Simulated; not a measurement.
# The complex V_F-H in LiF (Fm-3m) at charge 0

How does the lattice of LiF (Fm-3m) respond to V_F-H at charge 0, and which states lie at the filling edge? The model is a cell of 54 host atoms with 1 F taken out and 1 H put in.

Program: an electronic-structure code. Level of theory: plane-wave PAW DFT, PBEsol; relaxation and single points of a defect supercell. Results are calculated unless marked as measured.

## 1. Starting point

The cell holds 54 atoms: 27 Li, 26 F and 1 H. Its edges and angles: a = 8.499 Å, b = 8.499 Å, c = 8.499 Å, α = 60.0°, β = 60.0°, γ = 60.0°. It derives from LiF (space group Fm-3m). Nearest the centre at fractional (0.500, 0.500, 0.500): H54 at 0.34 Å, Li28 at 2.00 Å, Li34 at 2.00 Å, Li32 at 2.00 Å, Li44 at 2.00 Å, Li46 at 2.00 Å, Li50 at 2.00 Å, F12 at 2.83 Å.

Structure file:

```xyz
54
Lattice="0.0000 6.0099 6.0099 6.0099 0.0000 6.0099 6.0099 6.0099 0.0000" Properties=species:S:1:pos:R:3 pbc="T T T"
Li    0.0000    0.0000    0.0000
F     2.0033    2.0033    2.0033
Li    2.0033    2.0033    0.0000
F     4.0066    4.0066    2.0033
Li    4.0066    4.0066    0.0000
F     6.0099    6.0099    2.0033
Li    2.0033    0.0000    2.0033
F     4.0066    2.0033    4.0066
Li    4.0066    2.0033    2.0033
F     6.0099    4.0066    4.0066
Li    6.0099    4.0066    2.0033
F     8.0132    6.0099    4.0066
Li    4.0066    0.0000    4.0066
F     6.0099    2.0033    6.0099
Li    6.0099    2.0033    4.0066
F     8.0132    4.0066    6.0099
Li    8.0132    4.0066    4.0066
F    10.0165    6.0099    6.0099
Li    0.0000    2.0033    2.0033
F     2.0033    4.0066    4.0066
Li    2.0033    4.0066    2.0033
F     4.0066    6.0099    4.0066
Li    4.0066    6.0099    2.0033
F     6.0099    8.0132    4.0066
Li    2.0033    2.0033    4.0066
F     4.0066    4.0066    6.0099
Li    4.0066    4.0066    4.0066
Li    6.0099    6.0099    4.0066
F     8.0132    8.0132    6.0099
Li    4.0066    2.0033    6.0099
F     6.0099    4.0066    8.0132
Li    6.0099    4.0066    6.0099
F     8.0132    6.0099    8.0132
Li    8.0132    6.0099    6.0099
F    10.0165    8.0132    8.0132
Li    0.0000    4.0066    4.0066
F     2.0033    6.0099    6.0099
Li    2.0033    6.0099    4.0066
F     4.0066    8.0132    6.0099
Li    4.0066    8.0132    4.0066
F     6.0099   10.0165    6.0099
Li    2.0033    4.0066    6.0099
F     4.0066    6.0099    8.0132
Li    4.0066    6.0099    6.0099
F     6.0099    8.0132    8.0132
Li    6.0099    8.0132    6.0099
F     8.0132   10.0165    8.0132
Li    4.0066    4.0066    8.0132
F     6.0099    6.0099   10.0165
Li    6.0099    6.0099    8.0132
F     8.0132    8.0132   10.0165
Li    8.0132    8.0132    8.0132
F    10.0165   10.0165   10.0165
H     6.0099    6.3452    6.0099
```

Known beforehand: the electronic dielectric constant, 2.09, and the static one, 9.46, from a response run on this crystal (DFPT, PBEsol) at that run's own cell.

The cell's shortest repeat is 8.5 Å.

## 2. Geometry, PBEsol

Random displacements of about 0.05 Å break the site symmetry at the start, so that the relaxation can reach a distorted minimum if there is one. Forces are taken at one point at (¼, ¼, ¼).

q0.relax/input.yaml reads:

```yaml
crystal:
  lattice:
    - [0.0, 2.00329385, 2.00329385]
    - [2.00329385, 0.0, 2.00329385]
    - [2.00329385, 2.00329385, 0.0]
  atoms:
    - { symbol: Li, position: [0.0, 0.0, 0.0] }
    - { symbol: F, position: [0.5, 0.5, 0.5] }
  supercell: [3, 3, 3]
  defects:
    - { vacancy: 27 }
    - { interstitial: { symbol: H, position: [0.527894, 0.472106, 0.527894] } }
basis:
  ecutwfc: 420
  xc_grid: 2
hamiltonian:
  xc: pbesol
  pseudopotentials: { kind: paw, paw: { folder: soft_1 }, xc_functional: pbe }
kpoints:
  mp_grid: { grid: [1, 1, 1], shift: [0.25, 0.25, 0.25] }
scf:
  occupations: { method: fixed }
  max_iter: 100
output:
  forces: true
  charged_corrections:
    epsilon: 2.09
    static_epsilon: 9.46
    defect_position: [0.5, 0.5, 0.5]
relax:
  f_tol: 0.02
  max_steps: 80
  random_displacement: { amplitude: 0.05, seed: 1296 }
checkpoint:
  write: "../q0.relax.run"
  compress: false
  write_wavefunctions: true
  write_every: 100000
```

Launch:

```sh
> dft run input.yaml --threads 4 --pin off --max-ram 7536MiB --backend cpu --events-out ev --progress --plain --runs-dir out
```

Numbers of over 12 decimals in the logs are rounded to 6 here.

The program printed:

```text
[... repeated set-up lines and file paths are left out, and long positions are rounded to six places ...]
Engine: dft, aarch64-unknown-linux-gnu
Pseudopotentials: kind: paw
Pseudopotential: Li, paw, valence charge 3, recommended cutoff 420 eV (normal), soft_1/Li.paw
Pseudopotential: F, paw, valence charge 7, recommended cutoff 420 eV (normal), soft_1/F.paw
Pseudopotential: H, paw, valence charge 1, recommended cutoff 420 eV (normal), soft_1/H.paw
Functional definition: PBEsol
  exchange = pbesol_x
  correlation = pbesol_c
Crystal: 54 atoms, lattice volume = 434.138 Å³
Basis set: ecut = 420 eV, 8441 PW (Γ), exchange–correlation on 120×120×120 points (8 copies of the dense FFT grid, shifted against one another)
Bands: 186, of which v1, the nominal top of the filled ones, is band 132 counted from 1 (131 counted from 0)
Symmetry: 1 space group operations
k-points: 1
Non-local potential: Li, projectors of the file, l = 0: 3, l = 1: 2, l = 2: 1
Non-local potential: F, projectors of the file, l = 0: 2, l = 1: 2, l = 2: 1
Non-local potential: H, projectors of the file, l = 0: 2, l = 1: 1
PAW form: soft (Blöchl's): semilocal exchange-correlation on the pseudo side does not see the compensation charge
PAW frozen core: F, regenerated for the run's functional, and the local potential with it (the file was generated under x = pbe(κ = 0.804, μ = 0.219515), c = pbe(β = 0.066725))
PAW one-centre angular grid: Li, 110 points (default); XC on 64 Gauss nodes
PAW one-centre angular grid: F, 110 points (default); XC on 64 Gauss nodes
PAW one-centre angular grid: H, 110 points (default); XC on 64 Gauss nodes
Initial density: superposition of atomic densities (chi_scale 0.1, normalization cell, long waves kept (reshape's long-wave potential 0.37 eV rms))
Initial wavefunctions: pseudopotential atomic-orbital guess
Functional: x = pbesol(κ = 0.804, μ = 0.123457), c = pbesol(β = 0.046)
SCF iter   1: F=—  HF=-26389.204789 eV  |F-HF|=—  |Δ(HF+E_count)|=         —  Δρ=6.91e-2  dr2=1.46e1  ethr=3.10e-3  ⟨swp⟩=4.0  Hψ=615  notcnv=0  defer=50
preconditioner: auto → Resta (q_TF=auto, 2.511 Å⁻¹)  ε∞=2.8  [insulator: Δε(μ)=7.467 eV  Ē_g=19.322 eV  n_scr=112 (ndim 8)  ℏωp=25.8 eV  f_vac=0.000  ε∞_Penn≈2.8]
SCF iter   2: F=—  HF=-26388.947329 eV  |F-HF|=—  |Δ(HF+E_count)|=   2.57e-1  Δρ=3.54e-2  dr2=3.65e0  ethr=3.10e-3  ⟨swp⟩=2.0  Hψ=250  notcnv=0  defer=50
SCF iter   3: F=—  HF=-26389.345111 eV  |F-HF|=—  |Δ(HF+E_count)|=   3.98e-1  Δρ=1.39e-2  dr2=6.26e-1  ethr=1.38e-3  ⟨swp⟩=3.0  Hψ=303  notcnv=0  defer=50
SCF iter   4: F=—  HF=-26389.308843 eV  |F-HF|=—  |Δ(HF+E_count)|=   3.63e-2  Δρ=2.68e-3  dr2=1.95e-2  ethr=2.37e-4  ⟨swp⟩=2.0  Hψ=248  notcnv=0  defer=50
SCF iter   5: F=—  HF=-26389.321600 eV  |F-HF|=—  |Δ(HF+E_count)|=   1.28e-2  Δρ=8.18e-4  dr2=1.69e-3  ethr=7.39e-6  ⟨swp⟩=2.0  Hψ=275  notcnv=0  defer=52
SCF iter   6: F=—  HF=-26389.321654 eV  |F-HF|=—  |Δ(HF+E_count)|=   5.44e-5  Δρ=2.67e-4  dr2=1.98e-4  ethr=6.41e-7  ⟨swp⟩=2.0  Hψ=246  notcnv=0  defer=52
SCF iter   7: F=—  HF=-26389.321658 eV  |F-HF|=—  |Δ(HF+E_count)|=   4.60e-6  Δρ=4.91e-5  dr2=1.12e-5  ethr=7.51e-8  ⟨swp⟩=2.0  Hψ=222  notcnv=0  defer=52
SCF iter   8: F=-26389.321663 eV  HF=-26389.321663 eV  |F-HF|=1.79e-7  |Δ(HF+E_count)|=   4.78e-6  Δρ=1.52e-5  dr2=9.08e-7  ethr=3.79e-9  ⟨swp⟩=3.0  Hψ=447  notcnv=0
SCF 1 converged in 8 iterations: F = -26389.321663 eV  dr2 = 9.08e-7
  greatest PAW one-centre occupation: 1.000 electrons in one spin orbital (limit 2), on the Li atom at site 24 (counted from 0), in its partial waves of l = 0
relax step   1: F+E_penalty+E_count = -26389.32166309 eV  Δ(F+E_penalty+E_count) = +0.000e0 eV  max|allowed force component| = 1.043e0 eV/Å  Δτ_max = 0.0000 Å  (8 SCF iters, dr2 threshold 1.00e-5 eV, accepted)
[... the SCF cycles and remarks between the steps are left out from here to the last step ...]
relax step   2: F+E_penalty+E_count = -26389.59043213 eV  Δ(F+E_penalty+E_count) = -2.688e-1 eV  max|allowed force component| = 2.801e-1 eV/Å  Δτ_max = 0.1969 Å  (5 SCF iters, dr2 threshold 6.80e-5 eV, accepted)
relax step   3: F+E_penalty+E_count = -26389.75314864 eV  Δ(F+E_penalty+E_count) = -1.627e-1 eV  max|allowed force component| = 2.732e-2 eV/Å  Δτ_max = 0.1092 Å  (6 SCF iters, dr2 threshold 4.90e-6 eV, accepted)
SCF iter   1: F=—  HF=-26389.753596 eV  |F-HF|=—  |Δ(HF+E_count)|=         —  Δρ=6.51e-4  dr2=7.56e-4  ethr=3.95e-6  ⟨swp⟩=5.0  Hψ=344  notcnv=0  defer=52
SCF iter   2: F=—  HF=-26389.753852 eV  |F-HF|=—  |Δ(HF+E_count)|=   2.56e-4  Δρ=3.44e-4  dr2=2.35e-4  ethr=2.86e-7  ⟨swp⟩=1.0  Hψ=194  notcnv=0  defer=52
SCF iter   3: F=—  HF=-26389.753973 eV  |F-HF|=—  |Δ(HF+E_count)|=   1.21e-4  Δρ=6.55e-5  dr2=1.14e-5  ethr=8.91e-8  ⟨swp⟩=2.0  Hψ=220  notcnv=0  defer=45
SCF iter   4: F=—  HF=-26389.754069 eV  |F-HF|=—  |Δ(HF+E_count)|=   9.58e-5  Δρ=1.87e-5  dr2=7.99e-7  ethr=4.31e-9  ⟨swp⟩=2.0  Hψ=245  notcnv=0  defer=45
SCF iter   5: F=-26389.754070 eV  HF=-26389.754070 eV  |F-HF|=6.47e-9  |Δ(HF+E_count)|=   4.99e-7  Δρ=4.57e-6  dr2=5.61e-8  ethr=3.79e-11  ⟨swp⟩=3.0  Hψ=454  notcnv=0
SCF 4 converged in 5 iterations: F = -26389.754070 eV  dr2 = 5.61e-8
relax step   4: F+E_penalty+E_count = -26389.75406971 eV  Δ(F+E_penalty+E_count) = -9.211e-4 eV  max|allowed force component| = 2.011e-3 eV/Å  Δτ_max = 0.0059 Å  (5 SCF iters, accepted)
NSCF: frozen V_eff on 1 k-points
the band table was solved once a step of the walk had ended and its energy, with any forces and stress, was formed, with the checks that follow a solve (899 applications of the Hamiltonian). They found nothing against the state; [...]
SCF converged after 5 iterations
Free energy (F): -26389.754070 eV
Harris-Foulkes:  -26389.754070 eV  (|F-HF|=6.47e-9)
Internal energy: -26389.754070 eV  (E = F + TS)
E sigma→0 (E₀):  -26389.754070 eV
Fermi energy:    2.996378 eV
--- Per-component energies (eV) ---
  E_band       = -3136.784960
  E_kinetic    = 5637.990006
  E_local      = -17340.939628  (includes V_loc(G=0)·N_el)
  E_nonlocal   = 1753.183596
  E_hartree    = 6030.600009
  E_xc         = -2250.070133
  E_vxc        = -2906.963230  (∫ρ·V_xc dr)
  E_paw        = -5766.979836  (= ΣΔE_a)
  E_vpaw       = -2341.260367  (= ΣTr[D̂ρ^β])
  E_aug_tail   = 0.024954  (compensation charges beyond the density's cutoff)
  E_ewald      = -14454.666547
  E_core_change = 1.103509  (= ΣΔE_core)
  E_smearing   = -0.000000  (= −TS)
  E_closure    = -0.000000  (closes the sum)
  Σ components = -26389.754070   (vs F -26389.754070, Δ=0.00e0)
--- Forces (eV/Å), atoms counted from 1 ---
  atom   1  Li    -0.00042383     0.00035053    -0.00018152
  atom   2  F      0.00023094     0.00010941     0.00014756
  [... 7 atoms left out ...]
  atom  10  F     -0.00055848     0.00072629     0.00032378
  [... 13 atoms left out ...]
  atom  24  F     -0.00033070     0.00055175    -0.00077718
  [... 3 atoms left out ...]
  atom  28  Li    -0.00079181     0.00168098     0.00137964
  [... 2 atoms left out ...]
  atom  31  F     -0.00011795    -0.00058545     0.00027210
  atom  32  Li    -0.00044498     0.00066589     0.00162013
  [... 1 atom left out ...]
  atom  34  Li    -0.00030752     0.00013201     0.00089269
  [... 9 atoms left out ...]
  atom  44  Li     0.00127808    -0.00048567    -0.00109007
  [... 1 atom left out ...]
  atom  46  Li     0.00047723    -0.00201167    -0.00142000
  [... 3 atoms left out ...]
  atom  50  Li     0.00093172    -0.00154241    -0.00119874
  [... 3 atoms left out ...]
  atom  54  H      0.00018131    -0.00039166     0.00009612
  max |Σ_I F_I| component: 4.51e-5 eV/Å
--- Band table (eV) ---
  k-point 0: bands = ["-39.3270", "-39.2983", "-39.2869", "-39.2868", [... 178 left out ...] "18.2767", "18.2768", "18.6556", "19.0225"]
--- Relaxed structure (4 steps of the walk, 4 accepted, 0 SCFs on fresh bases) ---
  F+E_penalty+E_count = -26389.75406971 eV   max|allowed force component| = 2.011e-3 eV/Å
  atoms:
    - { symbol: Li, position: [0.000376, -0.000920, 0.000999] }
    - { symbol: F, position: [0.167002, 0.165671, 0.167621] }
    [... 7 atoms left out ...]
    - { symbol: F, position: [0.166908, 0.499022, 0.500956] }
    [... 13 atoms left out ...]
    - { symbol: F, position: [0.500374, 0.165636, 0.834437] }
    [... 3 atoms left out ...]
    - { symbol: Li, position: [0.332791, 0.331552, 0.668335] }
    [... 2 atoms left out ...]
    - { symbol: F, position: [0.500384, 0.832486, 0.167581] }
    - { symbol: Li, position: [0.332817, 0.666367, 0.333524] }
    [... 1 atom left out ...]
    - { symbol: Li, position: [0.333047, 0.666542, 0.668533] }
    [... 9 atoms left out ...]
    - { symbol: Li, position: [0.667758, 0.331530, 0.333457] }
    [... 1 atom left out ...]
    - { symbol: Li, position: [0.667979, 0.331701, 0.668527] }
    [... 3 atoms left out ...]
    - { symbol: Li, position: [0.667969, 0.666550, 0.333673] }
    [... 3 atoms left out ...]
    - { symbol: H, position: [0.500399, 0.499032, 0.501008] }
```

Run time: 15 s. Hardware: 4 threads of Arm Neoverse V1, shared host; peak memory 0.78 GiB.

Step by step:

```
step  energy less that of the first step (eV)  largest force component (eV/Å)
   1                                   0.0000                          1.0430
   2                                  -0.2688                          0.2801
   3                                  -0.4315                          0.0273
   4                                  -0.4324                          0.0020
```

The atoms that moved most (Å, from the sites as typed, ahead of the random displacement, the mean shift of all atoms taken out):

```
atom      dx      dy      dz  length
 H54   0.000  -0.329   0.000   0.329
Li46   0.001   0.017   0.001   0.017
Li50   0.001   0.008   0.011   0.013
Li34   0.010   0.007   0.001   0.013
Li44  -0.010   0.005  -0.001   0.012
Li28  -0.001   0.005  -0.011   0.012
Li17  -0.001   0.008   0.001   0.008
Li48   0.002   0.008  -0.001   0.008
```

The largest force component ends at 0.0020 eV/Å, within the tolerance of 0.02 eV/Å. The energy fell by 0.43 eV, counted from the randomly displaced start.

Neighbours of the ideal centre at the end:

```
atom  distance (Å)
 H54         0.009
Li32         2.005
Li50         2.010
Li44         2.013
Li34         2.014
Li28         2.017
Li46         2.022
 F31         2.826
 F26         2.829
 F16         2.829
 F10         2.831
 F43         2.831
 F33         2.832
 F22         2.837
 F12         2.837
 F45         2.838
```

Neighbours of the added atoms: H54: Li34 2.01, Li44 2.01, Li32 2.01 Å.

[end of part 1 of 2]

[Logs are printed without paths, hosts, clocks, repeated set-up lines and the standing remarks that a program may print on its own settings, such as how far it seeks lower states.]

[Hosts, paths, dates, database ids (printed as entryN), source tags and the programs' standing remarks are cut or masked in the printed files.]

[A defect's name tells the site on which it was built; relaxed atoms can leave that site.]

[For some hosts the program warned that the k-mesh of the response run may be too coarse for force constants and the static dielectric constant; such warnings are not shown here.]
